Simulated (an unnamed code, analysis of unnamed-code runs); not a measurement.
# The self-interstitial Al_i (4-fold void) in Al2ZnS4 (Fd-3m) at charge +2, part 2 of 2

One charge state (+2) of a self-interstitial in Al2ZnS4 (Fd-3m), run in a cell of 56 host atoms with 1 Al put in.

unnamed code; plane-wave PAW DFT, PBEsol; relaxation and single points of a defect supercell at fixed charge in a uniform background.

So far: The structure; Relaxation, PBEsol.

## Step 3: Single point

Level of this step: plane-wave PAW DFT, PBEsol; single point of a charged defect supercell on the structure relaxed with PBEsol (unnamed code).

Defect states can disperse in a cell of this size, so the energy is taken again at a 2×2×2 shifted mesh, on the relaxed structure. This run also reports how far each state near the gap is spread, and the spin density at the nuclei.

The sampling is now a 2×2×2 shifted mesh.

Input file qp2_M1.point/input.yaml:

```yaml
crystal:
  checkpoint: "../qp2_M1.relax_smeared.run"
  host: checkpoint
total_charge: 2
basis:
  ecutwfc: 420
  xc_grid: 2
hamiltonian:
  xc: pbesol
kpoints:
  mp_grid: { grid: [2, 2, 2], shift: [0.5, 0.5, 0.5] }
magnetization:
  spin_polarized: true
  initial_magnetization: 1
  spin_locking: { lock_magnetization: hard }
scf:
  occupations: { method: fermi_dirac, width: 0.01 }
  max_iter: 60
output:
  forces: true
  eigenvalues: true
  charged_corrections:
    epsilon: 6.54
    static_epsilon: 11.04
    defect_position: [0.413281, 0.125, 0.336719]
  eigenstates: { localisation: true }
  populations: true
  efg: {}
  band_densities: [{ bands: [v1, v1] }, { bands: [c1, c1] }]
  write_density: true
  write_potential: true
  volumetric_format: npy
  elf: true
checkpoint:
  read: "../qp2_M1.relax_smeared.run"
  write: "../qp2_M1.point.run"
  compress: false
  write_wavefunctions: false
  write_every: 100000
```

Launch:

```console
> dft run input.yaml --threads 4 --pin off --max-ram 7536MiB --backend cpu --events-out ev --progress --plain --runs-dir out
```

Numbers of over 12 decimals in the logs are rounded to 6 here.

The log of the run:

```text
[...]
crystal.checkpoint: the structure is that of <dir>, a `relax` run, at its step 6: its result, under pbesol at a charge of 2 e; 57 atoms read, 0 with a starting moment; crystal.structure_sha256 for this input is
[...]
Crystal: 57 atoms, lattice volume = 992.234 Å³
Basis set: ecut = 420 eV, 19381 PW (Γ), exchange–correlation on 144×144×144 points (8 copies of the dense FFT grid, shifted against one another)
Bands: 226, of which v1, the nominal top of the filled ones, is band 169 counted from 1 (168 counted from 0)
Symmetry: 1 space group operations
[...]
k-points: 4 of 8 (time reversal used)
[...]
Starting moments: Σ|m| = 1 μB on 57 of 57 sites; this step starts from the density that it was given
[...]
SCF iter   9: F=-63554.395256 eV  HF=-63554.395256 eV  |F-HF|=1.31e-9  |Δ(HF+E_count)|=   1.08e-7  Δρ=8.12e-7 (↑7.52e-7 ↓8.12e-7)  dr2=2.98e-8  dr2_m=2.22e-10  M=1.000 μB ∫|m|=1.047 μB  ethr=2.97e-11  ⟨swp⟩=14.8  Hψ=14501  notcnv=0
SCF 1 converged in 9 iterations: F = -63554.395256 eV  dr2 = 2.98e-8
[...]
SCF converged after 9 iterations
Stability checked in part: among states of this total moment the steps that led to this state did not find it unstable. No probe was made; neither looks for a lower state of another moment (fixed_total_moment; see scf.lower_state_search)
Magnetization: 1.0000 μB (169.0000 up, 168.0000 down)
Absolute magnetization: 1.0478 μB (∫|ρ↑−ρ↓|, with the PAW one-centre terms)
[...]
Per-site moments (μB) at R_I (Å): [(0.00403979, 0.977990), (0.0040325, 0.977916), (0.00122305, 0.977384), [... 54 left out ...]
Free energy (F): -63554.395256 eV
[...]
Internal energy: -63554.395256 eV  (E = F + TS)
E sigma→0 (E₀):  -63554.395256 eV
Fermi energy:    8.308541 (↑ 8.655136, ↓ 7.341297) eV
[...]
--- Forces (eV/Å), atoms counted from 1 ---
  atom   1  Al    -0.00009025    -0.06663696    -0.06724669
  atom   2  Al    -0.00038078     0.06568835     0.06768548
  [... 8 atoms left out ...]
  atom  11  Al    -0.06788551    -0.00078736     0.06722628
  [... 5 atoms left out ...]
  atom  17  Zn     0.01012963    -0.00789470     0.00668686
  [... 5 atoms left out ...]
  atom  23  Zn    -0.00744665     0.00729886    -0.00973305
  [... 1 atom left out ...]
  atom  25  S      0.01091277    -0.00948942    -0.21486641
  [... 4 atoms left out ...]
  atom  30  S     -0.01084838    -0.21648859    -0.01123375
  [... 2 atoms left out ...]
  atom  33  S      0.00976858     0.21434366     0.00983775
  [... 3 atoms left out ...]
  atom  37  S     -0.01021018     0.01097786     0.21286598
  [... 9 atoms left out ...]
  atom  47  S      0.21405112     0.00990954    -0.01146905
  [... 5 atoms left out ...]
  atom  53  S     -0.21550090    -0.01158045     0.01019785
  [... 3 atoms left out ...]
  atom  57  Al    -0.00064274     0.00165875     0.00196532
  max |Σ_I F_I| component: 1.86e-6 eV/Å
--- PAW observables at the nuclei: V_zz in 10²¹ V/m², potentials from the cell's mean, atoms counted from 1 ---
  [... 20 lines on atoms farther from the defect left out ...]
  atom  11  Al V_zz =    -0.712530   η = 0.4644   by run symmetry: allowed
            electrostatic potential = -1227.789414 V   contact ρ = 10039.494781 e/Å³   contact ρ_s (e/Å³): all electrons +0.190077, valence +0.191541
  [... 10 lines on atoms farther from the defect left out ...]
  atom  17  Zn V_zz =    -7.192000   η = 0.0089   by run symmetry: allowed
[...]
atom  23  Zn V_zz =    -7.191180   η = 0.0092   by run symmetry: allowed
[...]
atom  25  S  V_zz =    +6.057321   η = 0.5132   by run symmetry: allowed
[...]
atom  30  S  V_zz =    +6.060761   η = 0.5125   by run symmetry: allowed
[...]
atom  33  S  V_zz =    +6.058438   η = 0.5140   by run symmetry: allowed
[...]
atom  37  S  V_zz =    +6.062532   η = 0.5133   by run symmetry: allowed
[...]
atom  47  S  V_zz =    +6.060278   η = 0.5133   by run symmetry: allowed
[...]
atom  53  S  V_zz =    +6.060464   η = 0.5138   by run symmetry: allowed
[...]
atom  57  Al V_zz =    -0.401267   η = 0.0101   by run symmetry: allowed
[...]
--- Charged-cell corrections in eV (Makov–Payne, q = +2.000 e, ε = 6.540 of the electrons, 11.040 with the ions) ---
[...]
E_corr1          = +1.252673  (monopole, q²α_M/2εL)
  F Makov-Payne    = n/a  (the rows are of the electrons' constant alone; dft place-levels tells what screens the charge)
[...]
--- Band table (eV; the first three rows and the last of 8) ---
[...]
[... further k-points left out ...]
--- Löwdin populations: 57 sites ---
  site symbol       q [e]    m [muB]
     0     Al      2.4823     0.0109
     1     Al      2.4821     0.0109
  [... 8 atoms left out ...]
    10     Al      2.4821     0.0109
  [... 5 atoms left out ...]
    16     Zn     10.6812     0.0202
  [... 5 atoms left out ...]
    22     Zn     10.6812     0.0201
  [... 1 atom left out ...]
    24      S      6.3732     0.0054
  [... 4 atoms left out ...]
    29      S      6.3733     0.0054
  [... 2 atoms left out ...]
    32      S      6.3733     0.0053
  [... 3 atoms left out ...]
    36      S      6.3735     0.0053
  [... 9 atoms left out ...]
    46      S      6.3733     0.0053
  [... 5 atoms left out ...]
    52      S      6.3734     0.0053
  [... 3 atoms left out ...]
    56     Al      2.7918     0.3218
  spilling = 0.010123 (of n_electrons = 337.000000)
--- Band densities, each state counted as filled ---
  window                                       electrons  max residual (eV)  cut levels
  bands: [v1, v1]                    1.000000 + 1.000000             1.4e-4           0
  bands: [c1, c1]                    1.000000 + 1.000000             1.6e-4           2
```

Wall time 2.2 min (4 threads of Arm Neoverse V2, shared host); peak memory 4.6 GiB.

Under PBEsol at a 2×2×2 shifted mesh the largest force component on this structure is 0.22 eV/Å, so it isn't at rest in these settings.

States next to the filling edge at the first k-point, on the run's own zero (eigenstates.tsv). The participation number counts the atoms that a state is spread over, of 57; bands count from 0.

| spin | band | energy (eV) | occupation | participation | largest share on | share |
| --- | --- | --- | --- | --- | --- | --- |
| down | 162 | 5.890 | 1.00 | 27.3 | S28 | 0.07 |
| down | 163 | 6.124 | 1.00 | 33.6 | S40 | 0.05 |
| down | 164 | 6.172 | 1.00 | 26.6 | S35 | 0.09 |
| down | 165 | 6.173 | 1.00 | 34.7 | S34 | 0.05 |
| down | 166 | 6.271 | 1.00 | 40.6 | S56 | 0.04 |
| down | 167 | 6.322 | 1.00 | 41.3 | S32 | 0.04 |
| down | 168 | 8.424 | 0.00 | 18.3 | Al57 | 0.18 |
| down | 169 | 9.074 | 0.00 | 42.3 | Al11 | 0.05 |
| down | 170 | 9.365 | 0.00 | 41.3 | Al2 | 0.04 |
| down | 171 | 9.490 | 0.00 | 30.0 | Al57 | 0.11 |
| down | 172 | 9.847 | 0.00 | 43.9 | Zn17 | 0.06 |
| up | 163 | 6.116 | 1.00 | 33.3 | S40 | 0.05 |
| up | 164 | 6.163 | 1.00 | 28.9 | S35 | 0.07 |
| up | 165 | 6.163 | 1.00 | 32.5 | S54 | 0.06 |
| up | 166 | 6.262 | 1.00 | 40.4 | S38 | 0.04 |
| up | 167 | 6.311 | 1.00 | 41.0 | S32 | 0.04 |
| up | 168 | 8.257 | 1.00 | 16.8 | Al57 | 0.20 |
| up | 169 | 9.054 | 0.00 | 41.3 | Al11 | 0.05 |
| up | 170 | 9.349 | 0.00 | 41.6 | Al14 | 0.04 |
| up | 171 | 9.389 | 0.00 | 28.7 | Al57 | 0.11 |
| up | 172 | 9.784 | 0.00 | 24.3 | Al5 | 0.10 |
| up | 173 | 9.818 | 0.00 | 42.5 | Zn17 | 0.06 |

Under PBEsol at the first k-point of a 2×2×2 shifted mesh, the highest filled state is spin up, spread over 17 of 57 atoms, and the lowest empty one, 0.17 eV above it, is spin down, spread over 18 of 57 atoms.

Valence electrons by atom (Löwdin), nearest atoms first, with the excess over far atoms of the same element, which can also hold differences between inequivalent host sites (the log counts sites from 0):

| atom | distance from the centre (Å) | electrons | excess |
| --- | --- | --- | --- |
| Al57 | 0.53 | 2.792 | 0.294 |
| S25 | 2.13 | 6.373 | -0.057 |
| S47 | 2.13 | 6.373 | -0.057 |
| S33 | 2.54 | 6.373 | -0.057 |
| S30 | 2.54 | 6.373 | -0.057 |
| Zn17 | 2.60 | 10.681 | -0.021 |
| Zn23 | 2.60 | 10.681 | -0.021 |
| S53 | 2.89 | 6.373 | -0.057 |

The largest moments in the atoms' spheres: Al57 0.16, Al6 0.03, Al7 0.03, Al5 0.03, S30 0.01, S25 0.01 μB.

Isotropic hyperfine couplings from the contact spin densities (Fermi contact term with core polarisation, no dipolar part), the largest:

| atom | isotope | distance from the centre (Å) | contact spin density (e/Å³) | A (MHz) |
| --- | --- | --- | --- | --- |
| Al57 | 27Al | 0.53 | 8.79 | 1518.8 |
| Al7 | 27Al | 4.63 | 1.28 | 221.2 |
| Al6 | 27Al | 5.01 | 1.28 | 221.2 |
| Al5 | 27Al | 4.63 | 1.28 | 221.2 |
| Al8 | 27Al | 8.21 | 0.312 | 53.9 |
| Zn17 | 67Zn | 2.60 | 1.01 | 41.9 |
| Zn23 | 67Zn | 2.60 | 1.01 | 41.8 |
| Al14 | 27Al | 3.88 | 0.190 | 32.8 |
| Al1 | 27Al | 3.88 | 0.190 | 32.8 |
| Al11 | 27Al | 3.05 | 0.190 | 32.8 |

Spin density in the ac plane at fractional y = 0.125, through the centre, with atoms of Al and S within 0.45 Å of it.

Values in units of 1e-2 e/Å³, 13 rows by 16 columns, each cell a mean:
```
 0.1  0.0  0.1  0.1  0.3  1.2  1.5  0.7  0.1  0.1  0.1  0.2  0.1  0.1  0.2  0.1
 0.3  0.3  0.2  0.1  0.1  0.3  0.4  0.3  0.0  0.2  0.1  0.3  0.2  0.1  0.1  0.2
 0.2  0.1  0.1  0.0  0.4  1.3  1.4  0.6  0.1  0.2  0.0  0.1  0.1  0.2  0.1  0.1
 0.1  0.0  0.0  0.0  0.2  1.3  1.4  0.3  0.0  0.0  0.0  0.0  0.1  0.2  0.3  0.1
 0.0  0.0  0.1  0.2  0.1  0.2  0.3  0.1  0.1  0.0  0.0  0.0  0.0  0.1  0.2  0.1
 0.0  0.1  0.2  0.3  0.2 -0.1  0.0  0.3  0.1  0.1  0.0  0.0  0.1  0.3  0.2  0.0
 0.2  0.0  0.3  0.1  0.5  1.5  1.5  0.6  0.0  0.2  0.1  0.0  0.2  0.2  0.1  0.3
 1.4  0.4  0.2 -0.1  2.0  2.8  2.4  2.5  0.2  0.3  0.1  0.9  1.5  0.7  0.4  1.5
 1.2  0.2  0.5  0.0  1.8  2.6  2.5  2.7  0.3  0.1  0.2  1.2  1.6  0.7  0.4  1.3
 0.1  0.0  0.3  0.1  0.3  1.3  1.7  0.9  0.1  0.2  0.1  0.1  0.3  0.2  0.1  0.2
 0.0  0.0  0.1  0.1  0.2  0.2 -0.1  0.1  0.2  0.3  0.1  0.0  0.0  0.1  0.2  0.1
 0.0  0.0  0.0  0.1  0.1  0.2  0.3  0.1  0.2  0.1  0.0  0.0  0.0  0.1  0.1  0.0
 0.0  0.0  0.0  0.0  0.1  1.0  1.6  0.4  0.0  0.0  0.0  0.1  0.1  0.3  0.3  0.1
```
Columns run along a (10.0 Å), rows up along c (10.0 Å). Atoms in or near the plane, at fractional coordinates: Al at (0.38, 0.87), Al at (0.88, 0.37), Al at (0.12, 0.63), Al at (0.63, 0.12), S at (0.38, 0.13), S at (0.88, 0.61), S at (0.37, 0.62), S at (0.87, 0.13), S at (0.14, 0.87), S at (0.62, 0.37), S at (0.13, 0.38), S at (0.62, 0.88), Al at (0.38, 0.37).

ELF in the ac plane at fractional y = 0.125, through the centre, with atoms of Al and S within 0.45 Å of it. It is the smooth field of the valence electrons, not physical close to the nuclei.

Values, 13 rows by 16 columns, each cell a mean:
```
0.38 0.75 0.77 0.69 0.41 0.33 0.36 0.35 0.64 0.78 0.82 0.65 0.14 0.08 0.12 0.14
0.66 0.66 0.28 0.84 0.78 0.12 0.04 0.59 0.88 0.47 0.45 0.77 0.28 0.03 0.02 0.13
0.47 0.82 0.78 0.72 0.43 0.33 0.37 0.34 0.60 0.75 0.77 0.53 0.18 0.13 0.11 0.07
0.30 0.55 0.64 0.35 0.39 0.75 0.83 0.53 0.12 0.20 0.24 0.16 0.29 0.62 0.68 0.51
0.73 0.08 0.05 0.48 0.84 0.55 0.46 0.79 0.31 0.03 0.03 0.15 0.64 0.71 0.43 0.86
0.54 0.23 0.25 0.37 0.71 0.72 0.67 0.69 0.22 0.08 0.06 0.09 0.57 0.77 0.60 0.79
0.28 0.72 0.83 0.46 0.26 0.61 0.66 0.33 0.25 0.52 0.60 0.33 0.26 0.72 0.81 0.43
0.74 0.66 0.49 0.77 0.57 0.20 0.15 0.44 0.69 0.66 0.59 0.82 0.54 0.15 0.13 0.38
0.76 0.72 0.56 0.75 0.54 0.20 0.16 0.45 0.72 0.63 0.52 0.79 0.52 0.16 0.13 0.38
0.23 0.54 0.58 0.33 0.26 0.57 0.68 0.36 0.32 0.75 0.81 0.42 0.31 0.72 0.80 0.41
0.19 0.05 0.08 0.14 0.54 0.73 0.64 0.78 0.48 0.25 0.24 0.40 0.74 0.67 0.69 0.73
0.28 0.04 0.02 0.15 0.69 0.64 0.37 0.85 0.67 0.10 0.05 0.51 0.87 0.57 0.55 0.78
0.16 0.21 0.23 0.11 0.35 0.78 0.82 0.52 0.27 0.57 0.63 0.34 0.41 0.66 0.69 0.40
```
Columns run along a (10.0 Å), rows up along c (10.0 Å). Atoms in or near the plane, at fractional coordinates: Al at (0.38, 0.87), Al at (0.88, 0.37), Al at (0.12, 0.63), Al at (0.63, 0.12), S at (0.38, 0.13), S at (0.88, 0.61), S at (0.37, 0.62), S at (0.87, 0.13), S at (0.14, 0.87), S at (0.62, 0.37), S at (0.13, 0.38), S at (0.62, 0.88), Al at (0.38, 0.37).

Electrostatic potential energy in the ac plane at fractional y = 0.125, through the centre, with atoms of Al and S within 0.45 Å of it. With pseudopotentials it is smooth inside the atoms' cores, unlike the true potential.

Ten even steps from '_' (-30 eV) to '@' (11 eV), each cell a mean:
```
@@@@%%%%%%%%@@@@%%##****##%%@@%%**++**%%@@@@@@@@@@@@@@@@
@@%%++....==%%%%**==++==++##%%++______++%%@@@@@@@@@@@@@@
@@**..______**##++++##**==**##--__..__--%%@@@@@@@@@@@@@@
@@**..______**%%++++**++==##%%==______++%%@@@@@@@@@@@@@@
@@%%++::::==%%%%##++++++**%%@@%%**==++%%@@@@@@@@@@@@@@@@
@@@@%%####%%@@@@%%%%####%%@@@@@@@@@@@@@@@@@@@@@@@@@@@@@@
@@%%##****##%%@@%%##**##%%@@@@@@@@@@@@@@@@@@@@%%%%%%%%@@
%%**==++++++##%%**::__..++%%@@@@@@@@@@@@@@@@%%++::::++%%
##++++##**==##%%==__..__::##@@@@@@@@@@@@@@@@**________**
%%++++**++==##%%++______--%%@@@@@@@@@@@@@@@@**________**
%%##++++++##%%@@##==::--##%%@@@@@@@@@@@@@@@@%%++....==%%
@@@@%%##%%%%@@@@@@%%##%%%%@@@@@@@@@@@@@@@@@@@@%%####%%@@
@@%%##****%%@@@@%%##****##%%@@%%%%####%%@@@@%%##****##%%
%%**::____--##%%**==++==++##%%##--....++%%%%**==++==++##
%%==__..__..**##++++##**==**%%==__..__..####++++##**==**
%%**..____::##%%++==**++==**%%++______::##%%++==****==##
@@%%**====##%%%%##++++++**%%%%##==::::**%%%%##++++++**%%
@@@@@@%%%%@@@@@@%%%%####%%@@@@@@%%####%%@@@@%%%%####%%@@
@@@@@@@@@@@@@@@@%%##****%%@@@@%%##****##%%@@%%**++**%%@@
@@@@@@@@@@@@@@@@##--____--##%%##++====++##%%++______==%%
@@@@@@@@@@@@@@@@**__....__**%%++++##**==**##--__..__::%%
@@@@@@@@@@@@@@@@**..____..##%%**==****==**%%++______==%%
@@@@@@@@@@@@@@@@%%**----**%%%%##++====**%%@@%%**++**%%@@
@@@@@@@@@@@@@@@@@@%%%%%%%%@@@@%%%%####%%@@@@@@@@@@@@@@@@
```
Columns run along a (10.0 Å; values clipped at the 3rd and 97th percentile), rows up along c (10.0 Å). Atoms in or near the plane, at fractional coordinates: Al at (0.38, 0.87), Al at (0.88, 0.37), Al at (0.12, 0.63), Al at (0.63, 0.12), S at (0.38, 0.13), S at (0.88, 0.61), S at (0.37, 0.62), S at (0.87, 0.13), S at (0.14, 0.87), S at (0.62, 0.37), S at (0.13, 0.38), S at (0.62, 0.88), Al at (0.38, 0.37).

From the caveats of place-levels on the PBEsol run of this state at a 2×2×2 shifted mesh, each cut to its opening words:

- charge +2 (1 μB): it parts from the run at its places by a charge that spreads by about 2.9 Å along one vector (1.7 Å or more is wide), by its potential at epsilon 6.54, taken [...]
- charge +2 (1 μB): the host's ions (past the first shell or, of a walk that freed a part, those that it held) aren't shown at rest: they stand up to 0.214 Å off their sites, 0.95 [...]
- charge +2 (1 μB): its sublattices stand up to 0.0443 Å off the host's, which by the two runs' forces adds about +0.02 eV to its energy against the host's, and moves the band [...]
- charge +2 (1 μB): its displacements don't fall off away from the defect: farther atoms stand 0.072 Å off the host's places

## Step 4: Summary of results

```yaml
charge: +2
total_moment: 1.00 μB, locked in the input
energy_gained_in_the_first_finished_relaxation_of_this_state_as_set_up: 2.36 eV, from the start as set up
largest_displacement_from_the_places_given_at_the_start: 0.53 Å
neighbours_of_al57: S 2.48, S 2.48, S 2.48, S 2.48, S 2.48, S 2.48, Zn 2.54, Zn 2.54 Å
correction_by_place_levels_image_charge_and_alignment_pbesol: 1.04 eV
highest_filled_state_at_the_first_k_point: spin up, spread over 17 of 57 atoms
lowest_empty_state_at_the_first_k_point: 0.17 eV above it, spin down, spread over 18 of 57 atoms
```

At charge +2 the cell relaxes by 2.36 eV from its start (a figure that depends in part on that start) in its first finished relaxation; after the last one (PBEsol) atoms stand up to 0.53 Å from the places given at the start; at the first k-point the highest filled state is spread over 17 of 57 atoms and the lowest empty one lies 0.17 eV above it. place-levels (PBEsol) holds charge +2 at 1 μB, and puts (+2/+1) at 1.43 eV above the valence top, with a gap of 2.37 eV. The energy fell by 2.355 eV from the randomly displaced start; against the sites as typed, Al57 ends farthest off, by 0.53 Å, once the mean shift is taken out. Against a neutral run at the same places, place-levels reads the difference in charge as wide (2.91 Å where it is widest against the cell, wide from 1.73 Å); the carrier so read can be that of either run. Limits: PBEsol makes the gap too small and tends to spread out bound carriers; force components of up to 0.22 eV/Å remain in a run at the final settings.

[Logs are printed without paths, hosts, clocks, repeated set-up lines and the standing remarks that a program may print on its own settings, such as how far it seeks lower states.]

[Hosts, paths, dates, database ids (printed as entryN), source tags and the programs' standing remarks are cut or masked in the printed files.]

[A defect's name tells the site on which it was built; relaxed atoms can leave that site.]

[For some hosts the program warned that the k-mesh of the response run may be too coarse for force constants and the static dielectric constant; such warnings are not shown here.]
